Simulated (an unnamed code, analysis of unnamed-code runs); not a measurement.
## Core levels around Mo_Na in Na2MoO4 (Fd-3m)

Aim: core-level binding energies of the atoms next to Mo_Na in Na2MoO4 (Fd-3m), against far atoms. Model: a cell of 56 host atoms with 1 Na taken out and 1 Mo put in, relaxed beforehand.

Calculated with the unnamed code; plane-wave PAW DFT, PBEsol; single point of a charged defect supercell with a full core hole on one atom; PAW set soft_1.

## 1. The structure

The cell holds 56 atoms: 15 Na, 9 Mo and 32 O. Cell: a = 9.086 Å, b = 9.086 Å, c = 9.086 Å, α = 90.0°, β = 90.0°, γ = 90.0°. It derives from Na2MoO4 (space group Fd-3m). Nearest the centre at fractional (0.375, 0.625, 0.875): Mo14 at 0.00 Å, O54 at 2.10 Å, O34 at 2.10 Å, O50 at 2.10 Å, O25 at 2.10 Å, O44 at 2.10 Å, O30 at 2.10 Å, Na6 at 3.24 Å. The cell carries charge +1.

The cell's shortest repeat is 9.1 Å.

## 2. A core hole on one atom

The cell is charged (+1), so each hole is a run of its own, at one more unit of charge.

The input, core.qp1_M2.O_a/input.yaml:

```yaml
crystal:
  lattice:
    - [9.08595436, 0.0, 0.0]
    - [0.0, 9.08595436, 0.0]
    - [0.0, 0.0, 9.08595436]
  atoms:
    - { symbol: Na, position: [0.12280649825, 0.12489237341, 0.12714380432] }
    - { symbol: Na, position: [0.12309483713, 0.62811224394, 0.62258087408] }
    - { symbol: Na, position: [0.62758905958, 0.12489150303, 0.62235755039] }
    - { symbol: Na, position: [0.62733122716, 0.62166564336, 0.12682749303] }
    - { symbol: Na, position: [0.12280726562, 0.37251742782, 0.37474375323] }
    - { symbol: Na, position: [0.12298471294, 0.8770418815, 0.87147519774] }
    - { symbol: Na, position: [0.62737212237, 0.3727219137, 0.87798885557] }
    - { symbol: Na, position: [0.62754353185, 0.87726276679, 0.3747230954] }
    - { symbol: Na, position: [0.37840948047, 0.37276139712, 0.12692924176] }
    - { symbol: Na, position: [0.37192526629, 0.87707453675, 0.62253622082] }
    - { symbol: Na, position: [0.87520354261, 0.37253872619, 0.62237418457] }
    - { symbol: Na, position: [0.87517822959, 0.87728883705, 0.12711462361] }
    - { symbol: Na, position: [0.37520375062, 0.12492793456, 0.37476017493] }
    - { symbol: Mo, position: [0.37520827761, 0.62491205399, 0.87472476212] }
    - { symbol: Na, position: [0.87520818972, 0.1249013717, 0.87475084059] }
    - { symbol: Na, position: [0.8752017192, 0.62491367802, 0.37471427985] }
    - { symbol: Mo, position: [0.00098214094, -0.00090039748, 0.50052213761] }
    - { symbol: Mo, position: [0.0102203995, 0.50221457651, -0.00256706223] }
    - { symbol: Mo, position: [0.49782662508, -0.01019268244, -0.00259300921] }
    - { symbol: Mo, position: [0.49789909025, 0.50222154606, 0.50973777691] }
    - { symbol: Mo, position: [0.25251770693, 0.25999800263, 0.75209555461] }
    - { symbol: Mo, position: [0.25250820496, 0.74760013112, 0.23970897442] }
    - { symbol: Mo, position: [0.74939123847, 0.25069415703, 0.24895709306] }
    - { symbol: Mo, position: [0.74018006845, 0.74759436736, 0.75203516077] }
    - { symbol: O, position: [0.35932174872, 0.39496917511, 0.85888922972] }
    - { symbol: O, position: [0.36694258498, 0.85596468895, 0.35470268803] }
    - { symbol: O, position: [0.86179509059, 0.36403535439, 0.36138744517] }
    - { symbol: O, position: [0.85515530727, 0.85593951025, 0.86649838029] }
    - { symbol: O, position: [0.38343144748, 0.10486198929, 0.10570166068] }
    - { symbol: O, position: [0.39117940034, 0.60900980576, 0.64474756722] }
    - { symbol: O, position: [0.88857898138, 0.11152947991, 0.61386551004] }
    - { symbol: O, position: [0.89518542345, 0.61665747595, 0.10571126683] }
    - { symbol: O, position: [0.11433347581, 0.11153898006, 0.38813789577] }
    - { symbol: O, position: [0.14523798247, 0.60897285669, 0.89072172027] }
    - { symbol: O, position: [0.60614320066, 0.10483897369, 0.88301588631] }
    - { symbol: O, position: [0.60618973315, 0.61664154678, 0.39469319915] }
    - { symbol: O, position: [0.1129162261, 0.38581964666, 0.11374830264] }
    - { symbol: O, position: [0.11381188788, 0.8862075084, 0.6133951973] }
    - { symbol: O, position: [0.61421612792, 0.38583774875, 0.61243535023] }
    - { symbol: O, position: [0.61417647, 0.88711998566, 0.11374214795] }
    - { symbol: O, position: [0.14419017863, 0.14496047282, 0.86647295116] }
    - { symbol: O, position: [0.14421824575, 0.63316350308, 0.35473698013] }
    - { symbol: O, position: [0.63606613565, 0.13824939269, 0.36136283126] }
    - { symbol: O, position: [0.60515571123, 0.64083625718, 0.85875379257] }
    - { symbol: O, position: [0.13619373386, 0.36268308876, 0.63573118875] }
    - { symbol: O, position: [0.13618893847, 0.86395751611, 0.13697820651] }
    - { symbol: O, position: [0.63653584089, 0.3635670548, 0.13608950516] }
    - { symbol: O, position: [0.63747692129, 0.86396291678, 0.63570642418] }
    - { symbol: O, position: [0.38343300656, 0.39386511194, 0.39477111542] }
    - { symbol: O, position: [0.39103476036, 0.85484883718, 0.8905766748] }
    - { symbol: O, position: [0.89523188877, 0.39389725614, 0.88295136388] }
    - { symbol: O, position: [0.88854742434, 0.88578888349, 0.38809099542] }
    - { symbol: O, position: [0.36694327359, 0.14494548029, 0.64383230254] }
    - { symbol: O, position: [0.35925096406, 0.64081386386, 0.1047180524] }
    - { symbol: O_a, position: [0.86182605009, 0.1382879242, 0.13562207854] }
    - { symbol: O, position: [0.85521213688, 0.63314970626, 0.64375972948] }
total_charge: 2
basis:
  ecutwfc: 420
  xc_grid: 2
hamiltonian:
  xc: pbesol
  pseudopotentials:
    kind: paw
    core_hole: { O_a: "1s" }
    paw: { folder: soft_1 }
    xc_functional: pbe
kpoints:
  mp_grid: { grid: [1, 1, 1] }
magnetization:
  spin_polarized: true
  initial_magnetization: 2
  spin_locking: { lock_magnetization: hard }
scf:
  occupations: { method: fermi_dirac, width: 0.01 }
  max_iter: 100
output: {}
```

Launch:

```bash
$ dft run input.yaml --threads 4 --pin off --max-ram 11304MiB --backend cpu --events-out ev --progress --plain --runs-dir out
```

Numbers of over 12 decimals in the logs are rounded to 6 here.

Log:

```text
[... repeated set-up lines and file paths are left out, and long positions are rounded to six places ...]
Engine: dft, aarch64-unknown-linux-gnu
Pseudopotentials: kind: paw
Pseudopotential: Na, paw, valence charge 9, recommended cutoff 420 eV (normal), soft_1/Na.paw
Pseudopotential: Mo, paw, valence charge 14, recommended cutoff 420 eV (normal), soft_1/Mo.paw
Pseudopotential: O, paw, valence charge 6, recommended cutoff 420 eV (normal), soft_1/O.paw
Pseudopotential: O_a, paw, valence charge 7, recommended cutoff 420 eV (normal), soft_1/O.paw, 1s core hole on 1 atom (core spin parallel to the valence's): core energy change +676.483914 eV an atom, in the total energy; [...]
Several datasets of one element share the cell: O, O_a
Functional definition: PBEsol
  exchange = pbesol_x
  correlation = pbesol_c
Crystal: 56 atoms, lattice volume = 750.087 Å³
Basis set: ecut = 420 eV, 14771 PW (Γ), exchange–correlation on 128×128×128 points (8 copies of the dense FFT grid, shifted against one another)
Bands: 283, of which v1, the nominal top of the filled ones, is band 226 counted from 1 (225 counted from 0)
Symmetry: 1 space group operations
Space group: P1 (ITA 1), of the structure as read, at distance tolerance 9.1e-5 Å
Magnetic group: BNS 1.1 (UNI 1), of the structure as read, at distance tolerance 9.1e-5 Å
k-points: 1
Non-local potential: Na, projectors of the file, l = 0: 3, l = 1: 2, l = 2: 1
Non-local potential: Mo, projectors of the file, l = 0: 3, l = 1: 2, l = 2: 2, l = 3: 1
Non-local potential: O, projectors of the file, l = 0: 2, l = 1: 2, l = 2: 1
Non-local potential: O_a, projectors of the file, l = 0: 2, l = 1: 2, l = 2: 1
PAW form: soft (Blöchl's): semilocal exchange-correlation on the pseudo side does not see the compensation charge
PAW frozen core: Na, regenerated for the run's functional, and the local potential with it (the file was generated under x = pbe(κ = 0.804, μ = 0.219515), c = pbe(β = 0.066725))
PAW frozen core: Mo, regenerated for the run's functional, and the local potential with it (the file was generated under x = pbe(κ = 0.804, μ = 0.219515), c = pbe(β = 0.066725))
PAW frozen core: O, regenerated for the run's functional, and the local potential with it (the file was generated under x = pbe(κ = 0.804, μ = 0.219515), c = pbe(β = 0.066725))
PAW frozen core: O_a, regenerated for the run's functional, and the local potential with it (the file was generated under x = pbe(κ = 0.804, μ = 0.219515), c = pbe(β = 0.066725))
PAW one-centre angular grid: Na, 110 points (default); XC on 64 Gauss nodes
PAW one-centre angular grid: Mo, 590 points (default); XC on 64 Gauss nodes
PAW one-centre angular grid: O, 110 points (default); XC on 64 Gauss nodes
PAW one-centre angular grid: O_a, 110 points (default); XC on its mesh's 2293 points in the sphere
Initial density: superposition of atomic densities (chi_scale 0.1, normalization cell, long waves kept (reshape's long-wave potential 0.30 eV rms))
Starting moments: Σ|m| = 2 μB on 56 of 56 sites
Initial wavefunctions: pseudopotential atomic-orbital guess
Functional: x = pbesol(κ = 0.804, μ = 0.123457), c = pbesol(β = 0.046)
SCF iter   1: F=—  HF=-83728.932267 eV  |F-HF|=—  |Δ(HF+E_count)|=         —  Δρ=6.41e-2 (↑5.94e-2 ↓6.41e-2)  dr2=1.90e2  dr2_m=2.77e-1  M=2.000 μB ∫|m|=2.166 μB  β_m=0.30  ethr=3.10e-3  ⟨swp⟩=6.0  Hψ=1836  notcnv=0  defer=47
preconditioner: auto → Kerker (q_TF=auto, 2.507 Å⁻¹)  [metal: Δε(μ)=0.002 eV  Ē_g=12.411 eV  σ=0.010 eV  W_gap=0.06  n_scr=202 (ndim 8)  ℏωp=21.8 eV  f_vac=0.000  D(μ)=49.84/eV (n_scr^D=514)]
spin=Collinear: Kerker preconditioning applied to the charge; magnetization (m = ρ↑ − ρ↓) channel mixes plain (no charge-response kernel on spin).
SCF iter   2: F=—  HF=-83702.245294 eV  |F-HF|=—  |Δ(HF+E_count)|=    2.67e1  Δρ=3.86e-2 (↑3.60e-2 ↓3.86e-2)  dr2=7.48e1  dr2_m=5.14e-1  M=2.000 μB ∫|m|=2.295 μB  β_m=0.47  ethr=3.10e-3  ⟨swp⟩=3.0  Hψ=1024  notcnv=0  defer=99
SCF iter   3: F=—  HF=-83688.824167 eV  |F-HF|=—  |Δ(HF+E_count)|=    1.34e1  Δρ=3.67e-2 (↑3.67e-2 ↓2.21e-2)  dr2=8.69e1  dr2_m=5.57e-1  M=2.000 μB ∫|m|=2.276 μB  β_m=0.45  ethr=3.10e-3  ⟨swp⟩=3.5  Hψ=1046  notcnv=0  defer=94
SCF iter   4: F=—  HF=-83684.725162 eV  |F-HF|=—  |Δ(HF+E_count)|=    4.10e0  Δρ=1.55e-2 (↑1.55e-2 ↓1.18e-2)  dr2=1.29e1  dr2_m=1.31e-1  M=2.000 μB ∫|m|=2.391 μB  β_m=0.47  ethr=3.10e-3  ⟨swp⟩=3.0  Hψ=1052  notcnv=0  defer=90
SCF iter   5: F=—  HF=-83682.667873 eV  |F-HF|=—  |Δ(HF+E_count)|=    2.06e0  Δρ=1.15e-2 (↑1.15e-2 ↓6.87e-3)  dr2=6.75e0  dr2_m=7.83e-2  M=2.000 μB ∫|m|=2.427 μB  β_m=0.56  ethr=2.86e-3  ⟨swp⟩=2.5  Hψ=1002  notcnv=0  defer=98
SCF iter   6: F=—  HF=-83681.819212 eV  |F-HF|=—  |Δ(HF+E_count)|=   8.49e-1  Δρ=7.62e-3 (↑7.62e-3 ↓4.86e-3)  dr2=3.55e0  dr2_m=3.16e-2  M=2.000 μB ∫|m|=2.458 μB  β_m=0.52  ethr=1.49e-3  ⟨swp⟩=2.5  Hψ=682  notcnv=0  defer=98
SCF iter   7: F=—  HF=-83681.397871 eV  |F-HF|=—  |Δ(HF+E_count)|=   4.21e-1  Δρ=4.68e-3 (↑4.68e-3 ↓2.12e-3)  dr2=1.38e0  dr2_m=1.69e-2  M=2.000 μB ∫|m|=2.482 μB  β_m=0.74  ethr=7.84e-4  ⟨swp⟩=3.5  Hψ=688  notcnv=0  defer=92
SCF iter   8: F=—  HF=-83681.220551 eV  |F-HF|=—  |Δ(HF+E_count)|=   1.77e-1  Δρ=1.44e-2 (↑3.09e-3 ↓1.44e-2)  dr2=3.01e0  dr2_m=4.62e-1  M=2.000 μB ∫|m|=4.233 μB  β_m=0.65  ethr=3.06e-4  ⟨swp⟩=3.5  Hψ=773  notcnv=0  defer=92  recentre
SCF iter   9: F=—  HF=-83681.243775 eV  |F-HF|=—  |Δ(HF+E_count)|=   2.32e-2  Δρ=3.67e-3 (↑2.20e-3 ↓3.67e-3)  dr2=8.49e-1  dr2_m=8.28e-3  M=2.000 μB ∫|m|=2.555 μB  β_m=0.54  ethr=3.06e-4  ⟨swp⟩=2.5  Hψ=673  notcnv=0  defer=91
SCF iter  10: F=—  HF=-83681.359416 eV  |F-HF|=—  |Δ(HF+E_count)|=   1.16e-1  Δρ=1.23e-2 (↑7.37e-4 ↓1.23e-2)  dr2=3.15e0  dr2_m=2.80e-1  M=2.000 μB ∫|m|=4.312 μB  β_m=0.54  ethr=1.88e-4  ⟨swp⟩=3.5  Hψ=700  notcnv=0  defer=92  recentre
[...]
SCF iter  17: F=—  HF=-83681.217952 eV  |F-HF|=—  |Δ(HF+E_count)|=   2.06e-3  Δρ=1.19e-3 (↑5.35e-5 ↓1.19e-3)  dr2=3.37e-2  dr2_m=2.41e-3  M=2.000 μB ∫|m|=3.387 μB  β_m=0.43  ethr=1.06e-5  ⟨swp⟩=1.5  Hψ=563  notcnv=0  defer=96
SCF iter  18: F=—  HF=-83681.217709 eV  |F-HF|=—  |Δ(HF+E_count)|=   2.42e-4  Δρ=9.82e-5 (↑1.80e-5 ↓9.82e-5)  dr2=2.19e-4  dr2_m=1.66e-5  M=2.000 μB ∫|m|=3.255 μB  β_m=0.49  ethr=7.45e-6  ⟨swp⟩=1.0  Hψ=470  notcnv=0  defer=96
SCF iter  19: F=—  HF=-83681.217700 eV  |F-HF|=—  |Δ(HF+E_count)|=   9.82e-6  Δρ=3.00e-4 (↑1.42e-5 ↓3.00e-4)  dr2=2.05e-3  dr2_m=1.57e-4  M=2.000 μB ∫|m|=3.294 μB  β_m=0.49  ethr=4.84e-8  ⟨swp⟩=2.0  Hψ=666  notcnv=0  defer=96
SCF iter  20: F=—  HF=-83681.217673 eV  |F-HF|=—  |Δ(HF+E_count)|=   2.69e-5  Δρ=9.06e-6 (↑5.81e-6 ↓9.06e-6)  dr2=1.05e-6  dr2_m=1.83e-7  M=2.000 μB ∫|m|=3.264 μB  β_m=0.52  ethr=4.84e-8  ⟨swp⟩=1.0  Hψ=470  notcnv=0  defer=96
SCF iter  21: F=—  HF=-83681.219530 eV  |F-HF|=—  |Δ(HF+E_count)|=   1.86e-3  Δρ=2.80e-5 (↑4.33e-6 ↓2.80e-5)  dr2=1.31e-5  dr2_m=1.48e-6  M=2.000 μB ∫|m|=3.267 μB  β_m=0.52  ethr=2.33e-10  ⟨swp⟩=2.0  Hψ=1012  notcnv=0  defer=96
SCF iter  22: F=—  HF=-83681.219530 eV  |F-HF|=—  |Δ(HF+E_count)|=   1.40e-9  Δρ=1.76e-5 (↑2.79e-6 ↓1.76e-5)  dr2=6.02e-6  dr2_m=5.80e-7  M=2.000 μB ∫|m|=3.266 μB  β_m=0.56  ethr=2.33e-10  ⟨swp⟩=2.0  Hψ=820  notcnv=0  defer=96
SCF iter  23: F=—  HF=-83681.219530 eV  |F-HF|=—  |Δ(HF+E_count)|=   1.91e-8  Δρ=7.49e-6 (↑9.48e-7 ↓7.49e-6)  dr2=1.43e-6  dr2_m=9.57e-8  M=2.000 μB ∫|m|=3.263 μB  β_m=0.57  ethr=2.33e-10  ⟨swp⟩=2.0  Hψ=761  notcnv=0  defer=96
SCF iter  24: F=—  HF=-83681.219530 eV  |F-HF|=—  |Δ(HF+E_count)|=   2.49e-9  Δρ=6.56e-6 (↑1.20e-6 ↓6.56e-6)  dr2=9.76e-7  dr2_m=7.15e-8  M=2.000 μB ∫|m|=3.265 μB  β_m=0.47  ethr=2.33e-10  ⟨swp⟩=2.0  Hψ=672  notcnv=0  defer=96
SCF iter  25: F=—  HF=-83681.219530 eV  |F-HF|=—  |Δ(HF+E_count)|=   6.37e-9  Δρ=4.29e-6 (↑7.31e-7 ↓4.29e-6)  dr2=4.01e-7  dr2_m=3.22e-8  M=2.000 μB ∫|m|=3.265 μB  β_m=0.46  ethr=2.16e-10  ⟨swp⟩=1.5  Hψ=473  notcnv=0  defer=96
SCF iter  26: F=-83681.219530 eV  HF=-83681.219530 eV  |F-HF|=1.30e-8  |Δ(HF+E_count)|=   3.23e-9  Δρ=1.19e-6 (↑3.86e-7 ↓1.19e-6)  dr2=1.76e-8  dr2_m=2.41e-9  M=2.000 μB ∫|m|=3.264 μB  ethr=2.21e-11  ⟨swp⟩=1.0  Hψ=1044  notcnv=0
SCF 1 converged in 26 iterations: F = -83681.219530 eV  dr2 = 1.76e-8
  greatest PAW one-centre occupation: 0.999 electrons in one spin orbital (limit 2), on the Na atom at site 10 (counted from 0), in its partial waves of l = 0
SCF converged after 26 iterations
Stability checked in part: among states of this total moment the steps that led to this state did not find it unstable. No probe was made; neither looks for a lower state of another moment (fixed_total_moment; see scf.lower_state_search)
Magnetization: 2.0000 μB (227.0000 up, 225.0000 down)
Absolute magnetization: 3.2791 μB (∫|ρ↑−ρ↓|, with the PAW one-centre terms)
Spin contamination: 0.4450 ħ² per cell (⟨S²⟩ above its minimum at these occupations)
Per-site moments (μB) at R_I (Å): [(-0.000814357, 0.979933), (0.00010689, 0.968567), (-7.47849936195816e-5, 0.979929), [... 53 left out ...]
Free energy (F): -83681.219530 eV
Harris-Foulkes:  -83681.219530 eV  (|F-HF|=1.30e-8)
Internal energy: -83681.206709 eV  (E = F + TS)
E sigma→0 (E₀):  -83681.213119 eV
Entropy (-TS):   -0.012821 eV (-0.229 meV/atom)
Fermi energy:    8.155063 (↑ 7.822553, ↓ 8.155063) eV
--- Per-component energies (eV) ---
  E_band       = -5537.537232
  E_kinetic    = 10856.053831
  E_local      = -44252.934373  (includes V_loc(G=0)·N_el)
  E_nonlocal   = 7213.092424
  E_hartree    = 15240.056621
  E_xc         = -4359.511514
  E_vxc        = -5546.781889  (∫ρ·V_xc dr)
  E_paw        = -37597.216596  (= ΣΔE_a)
  E_vpaw       = -4287.106945  (= ΣTr[D̂ρ^β])
  E_aug_tail   = 0.025947  (compensation charges beyond the density's cutoff)
  E_ewald      = -31461.054997
  E_core_change = 680.281946  (= ΣΔE_core)
  E_smearing   = -0.012821  (= −TS)
  E_closure    = 0.000000  (closes the sum)
  E_deformation_potential = 28.355152  (in the stress; not in F)
  Σ components = -83681.219530   (vs F -83681.219530, Δ=0.00e0)
```

Elapsed: 24 s, on 4 threads of Arm Neoverse V1, shared host; peak memory 1.4 GiB.

The column dr2 measures how far the density is from self-consistency, as an energy; F and HF (Harris–Foulkes) agree once it is small.

## 3. The other atoms

The same input with the label on another atom. Differences of total energies between atoms of one element are shifts of the binding energy; the hole's own image term cancels, but its interaction with the images of the charged defect depends on where it sits, and is left in.

```csv
atom,shell,distance (Å),shift from the farthest atom (eV),time
Mo14,3d,0.00,-2.19,17 s
Mo22,3d,3.67,-0.16,25 s
Mo23,3d,5.89,+0.00,26 s
Na6,1s,3.24,-0.03,19 s
Na15,1s,6.42,+0.00,21 s
O54,1s,2.10,+0.47,24 s
O46,1s,3.88,-0.05,22 s
O55,1s,6.69,+0.00,24 s
```

## 4. Outcome

* shift of Mo 3d on Mo14, 0.0 Å from the centre: -2.19 eV
* shift of O 1s on O54, 2.1 Å from the centre: +0.47 eV
* shift of Mo 3d on Mo22, 3.7 Å from the centre: -0.16 eV
* shift of O 1s on O46, 3.9 Å from the centre: -0.05 eV

What this shows: The largest shift is -2.19 eV, on Mo14: a lower binding energy, as for an atom that has gained charge or whose hole is screened by the defect's electrons. Total-energy differences hold the final-state screening. The far atom is only some ångströms off, so it stands for the bulk roughly; holes see their images. Keep in mind: sampling at the zone centre alone can move energies of charged and open-shell states by tenths of an eV or more in cells of this size; PBEsol makes the gap too small and tends to spread out bound carriers.

[Logs are printed without paths, hosts, clocks, repeated set-up lines and the standing remarks that a program may print on its own settings, such as how far it seeks lower states.]

[Hosts, paths, dates, database ids (printed as entryN), source tags and the programs' standing remarks are cut or masked in the printed files.]

[For some hosts the program warned that the k-mesh of the response run may be too coarse for force constants and the static dielectric constant; such warnings are not shown here.]
